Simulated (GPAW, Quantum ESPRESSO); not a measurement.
# Core-hole calculation of the O K edge in LiMnO2 (C2/m)

What does one-electron theory with a core hole give for the O K edge of LiMnO2 (C2/m)?

Calculated with GPAW 26.7.0; X-ray absorption from dipole matrix elements to empty bands, plane-wave PAW LDA+U.

### 1. Set-up

Symmetry: C2/m, No. 12, monoclinic system. Conventional cell: a = 5.441 Å, b = 2.810 Å, c = 5.358 Å, α = 90.00°, β = 116.23°, γ = 90.00°. Nearest to Mn lie 6 O at 1.92 to 2.33 Å. Nearest to O lie 3 Mn at 1.92 to 2.33 Å and 3 Li at 2.09 to 2.26 Å. Nearest to Li lie 6 O at 2.09 to 2.26 Å. Farther neighbours and most contacts between anions are not listed.

### 2. Ground state of the crystal

The ground state comes first: it tells whether the system has a gap, which decides how the excited electron is treated.

The input, scf.py:

```python
import numpy as np
from ase import Atoms
from ase.parallel import parprint, paropen
from gpaw import GPAW, PW, FermiDirac, Mixer, MixerDif, setup_paths
from gpaw.test import gen
setup_paths.insert(0, '.')
gen('O', name='nch1s', xcname='LDA', corehole=(1, 0, 0), write_xml=True)
from gpaw.mpi import world
world.barrier()

atoms = Atoms('Mn2O4Li2',
    cell=[[5.4407413, 0, 0],
     [0.35268205, 1.40493724, 4.80625565],
     [0.35268205, -1.40493724, 4.80625565]],
    scaled_positions=[[0, 0, 0],
     [0.5, 0.5, 0.5],
     [0.89051023, 0.38311731, 0.38311731],
     [0.39051023, 0.88311731, 0.88311731],
     [0.60948977, 0.11688269, 0.11688269],
     [0.10948977, 0.61688269, 0.61688269],
     [0.25, 0.25, 0.25],
     [0.75, 0.75, 0.75]],
    magmoms=[4.0, -4.0, 0.0, 0.0, 0.0, 0.0, 0.0, 0.0],
    pbc=True)
atoms.calc = calc = GPAW(legacy_gpaw=True, mode=PW(500, force_complex_dtype=True), xc='LDA', setups={'Mn': ':d,4', 2: 'nch1s'},
    kpts={'size': (5, 9, 9), 'gamma': True}, occupations=FermiDirac(0.05),
    charge=0, mixer=MixerDif(0.05, 8, 50), maxiter=150,
    convergence={'density': 0.0001, 'eigenstates': 1e-6}, txt='scf.txt')
energy = atoms.get_potential_energy() + calc.get_reference_energy()
ef = calc.get_fermi_level()
out = dict(energy=energy, fermi=ef, forces=atoms.get_forces().tolist(), magmoms=atoms.get_magnetic_moments().tolist())
parprint(f'all-electron energy {energy:.4f} eV, Fermi level {ef:.4f} eV')
ev = np.array([[calc.get_eigenvalues(k, s) for k in range(len(calc.get_ibz_k_points()))] for s in range(calc.get_number_of_spins())])
out['homo'], out['lumo'], out['counts'] = ev[ev < ef].max(), ev[ev > ef].min(), sorted(set((ev < ef).sum((0, 2)).tolist()))
out['filled'] = (ev[:, 0] < ef).sum(1).tolist()
import json
with paropen('out.json', 'w') as f:
    json.dump(out, f)
```

Run with:

```bash
> OMP_NUM_THREADS=1 mpirun -n 4 gpaw python scf.py
```

Numbers of over 12 decimals in the logs are rounded to 6 here.

The program printed:

```text
Input parameters:
  convergence: {density: 0.0001,
                eigenstates: 1e-06}
  kpts: {gamma: True,
         size: (5, 9, 9)}
  maxiter: 150
  mixer: {backend: pulay,
          beta: 0.05,
          method: difference,
          nmaxold: 8,
          weight: 50}
  mode: {ecut: 500.0,
         force_complex_dtype: True,
         name: pw}
  occupations: {fixmagmom: False,
                name: fermi-dirac,
                width: 0.05}
  setups: {2: nch1s,
           Mn: :d,4}

Initialize ...

[... PAW data sets ...]

Reference energy: -71421.793813  # eV

Spin-polarized calculation.
Initial magnetic moment: 0.000000

[... convergence settings ...]
Symmetries present (total): 2
  [... symmetry matrices ...]

405 k-points: 5 x 9 x 9 Monkhorst-Pack grid
115 k-points in the irreducible part of the Brillouin zone
       k-points in crystal coordinates                weights
   0:     0.00000000    0.00000000    0.00000000          1/405
   1:     0.00000000    0.11111111   -0.11111111          2/405
   2:     0.00000000    0.11111111    0.00000000          4/405
   3:     0.00000000    0.11111111    0.11111111          2/405
   4:     0.00000000    0.22222222   -0.22222222          2/405
   5:     0.00000000    0.22222222   -0.11111111          4/405
   6:     0.00000000    0.22222222    0.00000000          4/405
   7:     0.00000000    0.22222222    0.11111111          4/405
   8:     0.00000000    0.22222222    0.22222222          2/405
   9:     0.00000000    0.33333333   -0.33333333          2/405
          ...
 114:     0.40000000    0.44444444    0.44444444          2/405

Wave functions: Plane wave expansion
  Cutoff energy: 500.000 eV
  Number of coefficients (min, max): 1841, 1880
  Pulay-stress correction: 0.000000 eV/Ang^3 (de/decut=0.000000)
  Using FFTW library
  Wavefunction extrapolation:
    Improved wavefunction reuse through dual PAW basis

Occupation numbers: Fermi-Dirac:
  width: 0.0500  # eV

Eigensolver
   Davidson(niter=2)

Densities:
  Coarse grid: 30*27*27 grid
  Fine grid: 60*54*54 grid
  Total Charge: 0.000000

Density mixing:
  Method: difference
  Backend: pulay
  Linear mixing parameter: 0.05
  old densities: 8
  Width of damping distribution: 1.1
  Damping of long wavelength oscillations: 50

[... Hamiltonian set-up ...]
Number of atoms: 8
Number of atomic orbitals: 50
Number of bands in calculation: 38
Number of valence electrons: 56
Bands to converge: occupied

... initialized

Initializing position-dependent things.

Density initialized from atomic densities
Creating initial wave functions:
  38 bands from LCAO basis set

             O

                  Li
         O

              Mn
                   O

           Li
               O

       Mn

Atomic positions and initial magnetic moments

Positions:
   0 Mn     0.000000    0.000000    0.000000    ( 0.0000,  0.0000,  4.0000)
   1 Mn     3.073053    0.000000    4.806256    ( 0.0000,  0.0000, -4.0000)
   2 O      5.115273    0.000000    3.682719    ( 0.0000,  0.0000,  0.0000)
   3 O      2.747584   -0.000000    8.488975    ( 0.0000,  0.0000,  0.0000)
   4 O      3.398521   -0.000000    1.123536    ( 0.0000,  0.0000,  0.0000)
   5 O      1.030832    0.000000    5.929792    ( 0.0000,  0.0000,  0.0000)
   6 Li     1.536526    0.000000    2.403128    ( 0.0000,  0.0000,  0.0000)
   7 Li     4.609579    0.000000    7.209383    ( 0.0000,  0.0000,  0.0000)

Unit cell:
           periodic     x           y           z      points  spacing
  1. axis:    yes    5.440741    0.000000    0.000000    30     0.1809
  2. axis:    yes    0.352682    1.404937    4.806256    27     0.0999
  3. axis:    yes    0.352682   -1.404937    4.806256    27     0.0999

  Lengths:   5.440741   5.019793   5.019793
  Angles:   32.506025  85.971178  85.971178

Effective grid spacing dv^(1/3) = 0.1498

iter:   1   -62.235960                   +0.0000
iter:   2   -62.091660   -0.79  -1.06    +0.0000
iter:   3   -59.545374   -0.54  -1.11    +0.0000
iter:   4   -59.552359   -2.03  -1.43    +0.0000
iter:   5   -61.858837   -0.97  -1.43    +0.0000
iter:   6   -59.491421   -0.89  -1.37    +0.0000
iter:   7   -59.502642   -2.05  -2.00    +0.0000
iter:   8   -59.503040c  -1.98  -1.99    +0.0000
iter:   9   -59.437807   -2.67  -2.21    +0.0000
iter:  10   -59.438212   -3.97  -3.04    +0.0000
iter:  11   -59.438004c  -4.55  -3.12    -0.0000
iter:  12   -59.438181c  -5.06  -3.58    -0.0000
iter:  13   -59.438186c  -5.12  -3.55    -0.0000
iter:  14   -59.438138c  -5.80  -3.51    -0.0000
iter:  15   -59.438144c  -6.46c -4.48c   -0.0000

Converged after 15 iterations.

Dipole moment: (0.000000, 0.000000, -0.000000) |e|*Ang

Total magnetic moment: (0.000000, 0.000000, -0.000000)
Local magnetic moments:
   0 Mn ( 0.000000,  0.000000,  3.714432)
   1 Mn ( 0.000000,  0.000000, -3.714436)
   2 O  ( 0.000000,  0.000000, -0.033325)
   3 O  ( 0.000000,  0.000000,  0.033323)
   4 O  ( 0.000000,  0.000000,  0.033323)
   5 O  ( 0.000000,  0.000000, -0.033325)
   6 Li ( 0.000000,  0.000000, -0.000000)
   7 Li ( 0.000000,  0.000000, -0.000000)

Energy contributions relative to reference atoms: (reference = -71421.793813)

Kinetic:        +57.907414
Potential:      -53.412092
External:        +0.000000
XC:             -64.064378
Entropy (-ST):   -0.000000
Local:           +0.130912
SIC:             +0.000000
--------------------------
Free energy:    -59.438144
Extrapolated:   -59.438144

Spin contamination: 4.008152 electrons
Showing only first 2 kpts
                      Up                     Down
 Kpt  Band  Eigenvalues  Occupancy  Eigenvalues  Occupancy
  0    26      3.60880    1.00000      3.60880    1.00000
  0    27      4.47424    1.00000      4.47422    1.00000
  0    28      7.46109    0.00000      7.46106    0.00000
  0    29      7.93414    0.00000      7.93419    0.00000

  1    26      3.72032    1.00000      3.72033    1.00000
  1    27      4.26592    1.00000      4.26589    1.00000
  1    28      6.98056    0.00000      6.98052    0.00000
  1    29      8.64940    0.00000      8.64945    0.00000

Fermi level: 5.71373

Gap: 2.134 eV
Transition (v -> c):
  (s=0, k=24, n=27, [0.00, 0.44, 0.44]) -> (s=1, k=53, n=28, [0.20, 0.33, -0.44])
Direct/indirect transitions are different
Direct gap: 2.345 eV
Transition at: (s=0->1, k=17, n=27, [0.00, 0.44, -0.33])

Forces in eV/Ang:
  0 Mn    0.00000    0.00000    0.00000
  1 Mn    0.00000    0.00000    0.00000
  2 O    -0.01688    0.00000    0.17761
  3 O    -0.01690    0.00000    0.17762
  4 O     0.01690    0.00000   -0.17762
  5 O     0.01688    0.00000   -0.17761
  6 Li    0.00000    0.00000    0.00001
  7 Li   -0.00000    0.00000   -0.00001
Scalar-relativistic atomic LDA calculation for O (Oxygen, Z=8)
Core hole in 1s state (1s occupation: 2.0)
300 radial gridpoints.
|------------------------------------------------|
|------------------------------------------------|
[... the atom generator's iteration count ...]

Energy contributions:
-------------------------
Kinetic:      +74.266897
XC:            -7.772280
Potential:   -141.018865
-------------------------
Total:        -74.524248

state      eigenvalue         ekin         rmax
-----------------------------------------------
1s^2.0 :   -18.772897    28.821965        0.130
2s^2.0 :    -0.872866     3.204810        0.874
2p^4.0 :    -0.337925     2.553337        0.813
-----------------------------------------------
(units: Bohr and Hartree)

Generating PAW setup
Kinetic energy of the core from tauc = 57.689706
Cutoffs:
rc(s)=1.300
rc(p)=1.130
rc(d)=1.170
rc(vbar)=1.300
rc(comp)=1.260
rc(nct)=1.300

Kinetic energy of the core states: 57.643930
Charge: 0.0
Core electrons: 2.0
Valence electrons: 6.0
Pseudo-core charge: 0.000776
Shape function alpha=6.299
Pseudo-electron charge 5.666261
state    eigenvalue         norm
--------------------------------
2s(2) :    -0.872866     1.079797
*s    :     0.127134
2p(4) :    -0.337925     0.876472
*p    :     0.662075
*d    :     0.000000
--------------------------------

Diagonalizing with gridspacing h=0.050

state   all-electron     PAW
-------------------------------
2s:      -0.872866    -0.873954
2p:      -0.337925    -0.341740
*d:                    0.050276
*f:                    0.077289
-------------------------------
all-electron energy -71481.2320 eV, Fermi level 5.7137 eV
```

Wall time 2.6 min (4 MPI ranks of Arm Neoverse V1, shared host); peak memory 0.4 GiB; 10 min of CPU time.

The mesh shows a gap of 2.13 eV, so the hole is first treated in a charged cell, without the excited electron.

Site moments (μB): 3.71, -3.71, -0.03, 0.03, 0.03, -0.03, 0.00, 0.00.

### 3. Spectrum without a core hole, O atom 3

This cheap baseline ignores the attraction of the hole: it shows the absorber's empty states as they are in the ground state. The data set with a hole of occupation 0 only carries the core orbital.

The absorber has 2 Mn at 1.92 Å, 2 Li at 2.09 Å, 1 Li at 2.26 Å and 1 Mn at 2.33 Å (distorted octahedral, site symmetry m).

The input, xas.py:

```python
import numpy as np
from ase import Atoms
from ase.parallel import parprint, paropen
from gpaw import GPAW, PW, FermiDirac, Mixer, MixerDif, setup_paths
from gpaw.test import gen
setup_paths.insert(0, '.')
gen('O', name='nch1s', xcname='LDA', corehole=(1, 0, 0), write_xml=True)
from gpaw.mpi import world
world.barrier()

atoms = Atoms('Mn2O4Li2',
    cell=[[5.4407413, 0, 0],
     [0.35268205, 1.40493724, 4.80625565],
     [0.35268205, -1.40493724, 4.80625565]],
    scaled_positions=[[0, 0, 0],
     [0.5, 0.5, 0.5],
     [0.89051023, 0.38311731, 0.38311731],
     [0.39051023, 0.88311731, 0.88311731],
     [0.60948977, 0.11688269, 0.11688269],
     [0.10948977, 0.61688269, 0.61688269],
     [0.25, 0.25, 0.25],
     [0.75, 0.75, 0.75]],
    magmoms=[4.0, -4.0, 0.0, 0.0, 0.0, 0.0, 0.0, 0.0],
    pbc=True)
atoms.calc = calc = GPAW(legacy_gpaw=True, mode=PW(500, force_complex_dtype=True), xc='LDA', setups={'Mn': ':d,4', 2: 'nch1s'},
    kpts={'size': (5, 9, 9), 'gamma': True}, occupations=FermiDirac(0.02),
    charge=0, mixer=MixerDif(0.05, 8, 50), maxiter=150,
    convergence={'density': 0.0001, 'eigenstates': 1e-6}, txt='scf.txt')
energy = atoms.get_potential_energy() + calc.get_reference_energy()
ef = calc.get_fermi_level()
out = dict(energy=energy, fermi=ef, forces=atoms.get_forces().tolist(), magmoms=atoms.get_magnetic_moments().tolist())
parprint(f'all-electron energy {energy:.4f} eV, Fermi level {ef:.4f} eV')
ev = np.array([[calc.get_eigenvalues(k, s) for k in range(len(calc.get_ibz_k_points()))] for s in range(calc.get_number_of_spins())])
out['homo'], out['lumo'], out['counts'] = ev[ev < ef].max(), ev[ev > ef].min(), sorted(set((ev < ef).sum((0, 2)).tolist()))
out['filled'] = (ev[:, 0] < ef).sum(1).tolist()

from ase.units import Ha
from gpaw.xas import dipole_matrix_elements
nb = int(calc.get_number_of_electrons() / 2) + 57
top, nb = nb, nb + 8 + nb // 12
nscf = calc.fixed_density(kpts={'size': (3, 6, 6), 'gamma': True}, nbands=nb,
    convergence={'bands': top, 'eigenstates': 5e-3}, maxiter=60, txt='nscf.txt')
cell = atoms.cell.array
ops = [cell.T @ U.T @ np.linalg.inv(cell.T) for U in nscf.wfs.kd.symmetry.op_scc]
filled = [28, 28]  # bands filled in the ground state, by spin
E = np.arange(-25, 34, 0.1)
fwhm = np.interp(E, [4, 25], [0.9, 3.5])
Y, X, zero, highest = 0, 0, 1e9, 1e9
for spin in range(nscf.get_number_of_spins()):
    wfs = nscf.wfs
    mine = wfs.bd.get_slice()  # this rank's bands
    A = dipole_matrix_elements(wfs.setups[2])
    eps = np.zeros((wfs.kd.nibzkpts, nb))
    d = np.zeros((3, A.shape[1], wfs.kd.nibzkpts, nb), complex)
    for kpt in wfs.kpt_u:
        if kpt.s == spin and 2 in kpt.P_ani:
            eps[kpt.k, mine] = kpt.eps_n * Ha
            d[:, :, kpt.k, mine] = (kpt.weight * wfs.nspins / 2) ** 0.5 * np.inner(A, kpt.P_ani[2])
    world.sum(eps)
    world.sum(d)
    T = np.einsum('amkn,bmkn->abkn', d, d.conj()).real
    T = sum(np.einsum('ai,ijkn,bj->abkn', R, T, R) for R in ops) / len(ops)
    empty = np.ones_like(eps, bool) & (np.arange(nb) >= filled[spin])
    zero, highest = min(zero, eps[empty].min()), min(highest, eps[:, top - 1].min())
    lines = [(eps, T, empty)] if spin == 0 else lines + [(eps, T, empty)]
for eps, T, empty in lines:
    f = np.einsum('aakn->akn', T).reshape(3, -1)
    x = eps.ravel() - zero
    w = np.interp(x, E, fwhm) / 2.35482
    g = np.exp(-0.5 * ((E[:, None] - x) / w) ** 2) / (w * (2 * np.pi) ** 0.5)
    Y = Y + (f * empty.ravel()) @ g.T
    X = X + (f * ~empty.ravel()) @ g.T
out.update(E=E.round(2).tolist(), xas=Y.tolist(), xes=X.tolist(), zero=zero, valid=highest - zero, nk=len(eps), nb=nb)
for i in range(0, len(E), 10):
    parprint(f'{E[i]:7.2f}', *(f'{v:10.3e}' for v in Y[:, i]))
import json
with paropen('out.json', 'w') as f:
    json.dump(out, f)
```

Run with:

```bash
> OMP_NUM_THREADS=1 mpirun -n 4 gpaw python xas.py
```

The program printed:

```text
Input parameters:
  convergence: {density: 0.0001,
                eigenstates: 1e-06}
  kpts: {gamma: True,
         size: (5, 9, 9)}
  maxiter: 150
  mixer: {backend: pulay,
          beta: 0.05,
          method: difference,
          nmaxold: 8,
          weight: 50}
  mode: {ecut: 500.0,
         force_complex_dtype: True,
         name: pw}
  occupations: {fixmagmom: False,
                name: fermi-dirac,
[...]
2s:      -0.872866    -0.873954
2p:      -0.337925    -0.341740
*d:                    0.050276
*f:                    0.077289
-------------------------------
all-electron energy -71481.2320 eV, Fermi level 5.4588 eV
 -25.00 7.456e-252 4.903e-252 7.561e-252
 -24.00 4.207e-242 2.718e-242 4.246e-242
 -23.00 1.516e-232 9.611e-233 1.517e-232
 -22.00 3.486e-223 2.169e-223 3.453e-223
[...]
32.00  1.688e-04  1.976e-04  1.286e-04
  33.00  1.407e-04  1.667e-04  1.101e-04
[key lines of the parts left out:]
Converged after 15 iterations.
Dipole moment: (0.000000, 0.000000, -0.000000) |e|*Ang
Free energy:    -59.438144
Fermi level: 5.45875
```

Elapsed: 3.6 min, on 4 MPI ranks; peak memory 0.56 GiB; 14 min of CPU time.

The O K spectrum, O atom 3, no core hole (energy from the lowest empty level; intensity scaled to a mean of 1 over the first 20 eV; polarised curves are means over the symmetry-equivalent atoms):

```
E (eV)  isotropic  ε ∥ x  ε ∥ y  ε ∥ z
  -2.0       0.00   0.00   0.00   0.00
  -1.5       0.00   0.00   0.00   0.00
  -1.0       0.01   0.01   0.02   0.02
  -0.5       0.27   0.14   0.34   0.32
   0.0       1.11   0.54   1.49   1.32
   0.5       1.19   0.47   1.88   1.22
   1.0       0.65   0.34   1.00   0.61
   1.5       0.85   1.05   0.57   0.93
   2.0       1.32   1.99   0.76   1.22
   2.5       1.39   1.94   1.09   1.16
   3.0       1.14   0.97   1.47   0.97
   3.5       0.49   0.25   0.75   0.46
   4.0       0.10   0.10   0.12   0.10
   4.5       0.17   0.22   0.14   0.15
   5.0       0.37   0.41   0.34   0.35
   5.5       0.59   0.68   0.55   0.56
   6.0       0.86   1.05   0.76   0.79
   6.5       1.07   1.30   0.87   1.04
   7.0       1.17   1.42   0.90   1.18
   7.5       1.27   1.66   0.91   1.25
   8.0       1.40   2.00   0.91   1.28
   8.5       1.49   2.16   0.99   1.33
   9.0       1.61   2.05   1.26   1.52
   9.5       1.89   1.95   1.79   1.93
  10.0       2.23   1.98   2.43   2.29
  10.5       2.39   1.97   2.87   2.32
  11.0       2.25   1.82   2.89   2.03
  11.5       1.90   1.54   2.52   1.65
  12.0       1.54   1.21   2.05   1.36
  12.5       1.25   0.93   1.61   1.20
  13.0       1.03   0.74   1.22   1.15
  13.5       0.90   0.63   0.89   1.18
  14.0       0.82   0.57   0.69   1.19
  14.5       0.75   0.54   0.60   1.10
  15.0       0.66   0.51   0.55   0.91
  15.5       0.57   0.47   0.52   0.71
  16.0       0.51   0.43   0.52   0.57
  16.5       0.49   0.40   0.58   0.49
  17.0       0.51   0.37   0.68   0.47
  17.5       0.53   0.36   0.75   0.47
  18.0       0.52   0.34   0.75   0.47
  18.5       0.48   0.31   0.68   0.44
  19.0       0.43   0.29   0.58   0.41
  19.5       0.38   0.28   0.48   0.38
  20.0       0.35   0.28   0.41   0.35
  20.5       0.34   0.30   0.39   0.33
  21.0       0.36   0.33   0.40   0.34
  21.5       0.38   0.37   0.42   0.35
  22.0       0.41   0.41   0.43   0.38
  22.5       0.43   0.45   0.43   0.40
  23.0       0.44   0.49   0.42   0.42
  23.5       0.45   0.52   0.40   0.44
  24.0       0.46   0.55   0.38   0.44
  24.5       0.47   0.58   0.37   0.45
  25.0       0.48   0.62   0.36   0.46
  25.5       0.51   0.68   0.35   0.49
  26.0       0.55   0.76   0.36   0.55
  26.5       0.62   0.86   0.37   0.63
  27.0       0.71   0.96   0.41   0.75
  27.5       0.80   1.07   0.46   0.87
  28.0       0.90   1.16   0.55   0.99
  28.5       0.98   1.22   0.65   1.08
  29.0       1.05   1.24   0.77   1.12
  29.5       1.08   1.23   0.90   1.12
  30.0       1.09   1.19   1.01   1.07
  30.5       1.07   1.14   1.09   0.99
  31.0       1.03   1.08   1.14   0.89
  31.5       0.98   1.01   1.14   0.79
  32.0       0.91   0.94   1.09   0.71
```

Main maxima below 24 eV (height): 0.3 eV (1.33), 2.3 eV (1.41) and 10.5 eV (2.39). A K edge sees empty p states; the first features are O p mixed into the empty d states of the Mn neighbours, and the broad ones above probably into the cations' higher empty bands.

The same matrix elements for filled bands give the O K emission of O atom 3 (ground-state approximation; energy from the lowest empty level, largest value 1):

```
E (eV)  emission
-24.00      0.00
-23.25      0.00
-22.50      0.00
-21.75      0.00
-21.00      0.00
-20.25      0.00
-19.50      0.00
-18.75      0.00
-18.00      0.00
-17.25      0.00
-16.50      0.00
-15.75      0.00
-15.00      0.00
-14.25      0.00
-13.50      0.00
-12.75      0.00
-12.00      0.00
-11.25      0.00
-10.50      0.00
 -9.75      0.00
 -9.00      0.06
 -8.25      0.20
 -7.50      0.39
 -6.75      0.63
 -6.00      0.67
 -5.25      0.67
 -4.50      0.93
 -3.75      0.90
 -3.00      0.50
 -2.25      0.22
 -1.50      0.01
 -0.75      0.00
  0.00      0.00
  0.75      0.00
  1.50      0.00
  2.25      0.00
  3.00      0.00
```

Emission maxima: -4.2 eV (1.00).

(Part 1 of 3 ends here.)

[Banner, clock and machine lines of the logs are left out without a mark of their own.]

[Logs are printed without paths, hosts, clocks, repeated set-up lines and the standing remarks that a program may print on its own settings, such as how far it seeks lower states.]

[Hosts, paths, dates, database ids (printed as entryN), source tags and the programs' standing remarks are cut or masked in the printed files.]

[Lists of maxima count a maximum above −3 eV only where it reaches 4 % of the highest in the window and stands out from its surroundings by 2 % of it (1.5 % where it reaches 55 %); shoulders and weaker maxima are passed over, and of the rest the first, up to two pre-edge ones and the few strongest are named.]

[This study's Quantum ESPRESSO runs used version 7.5.]
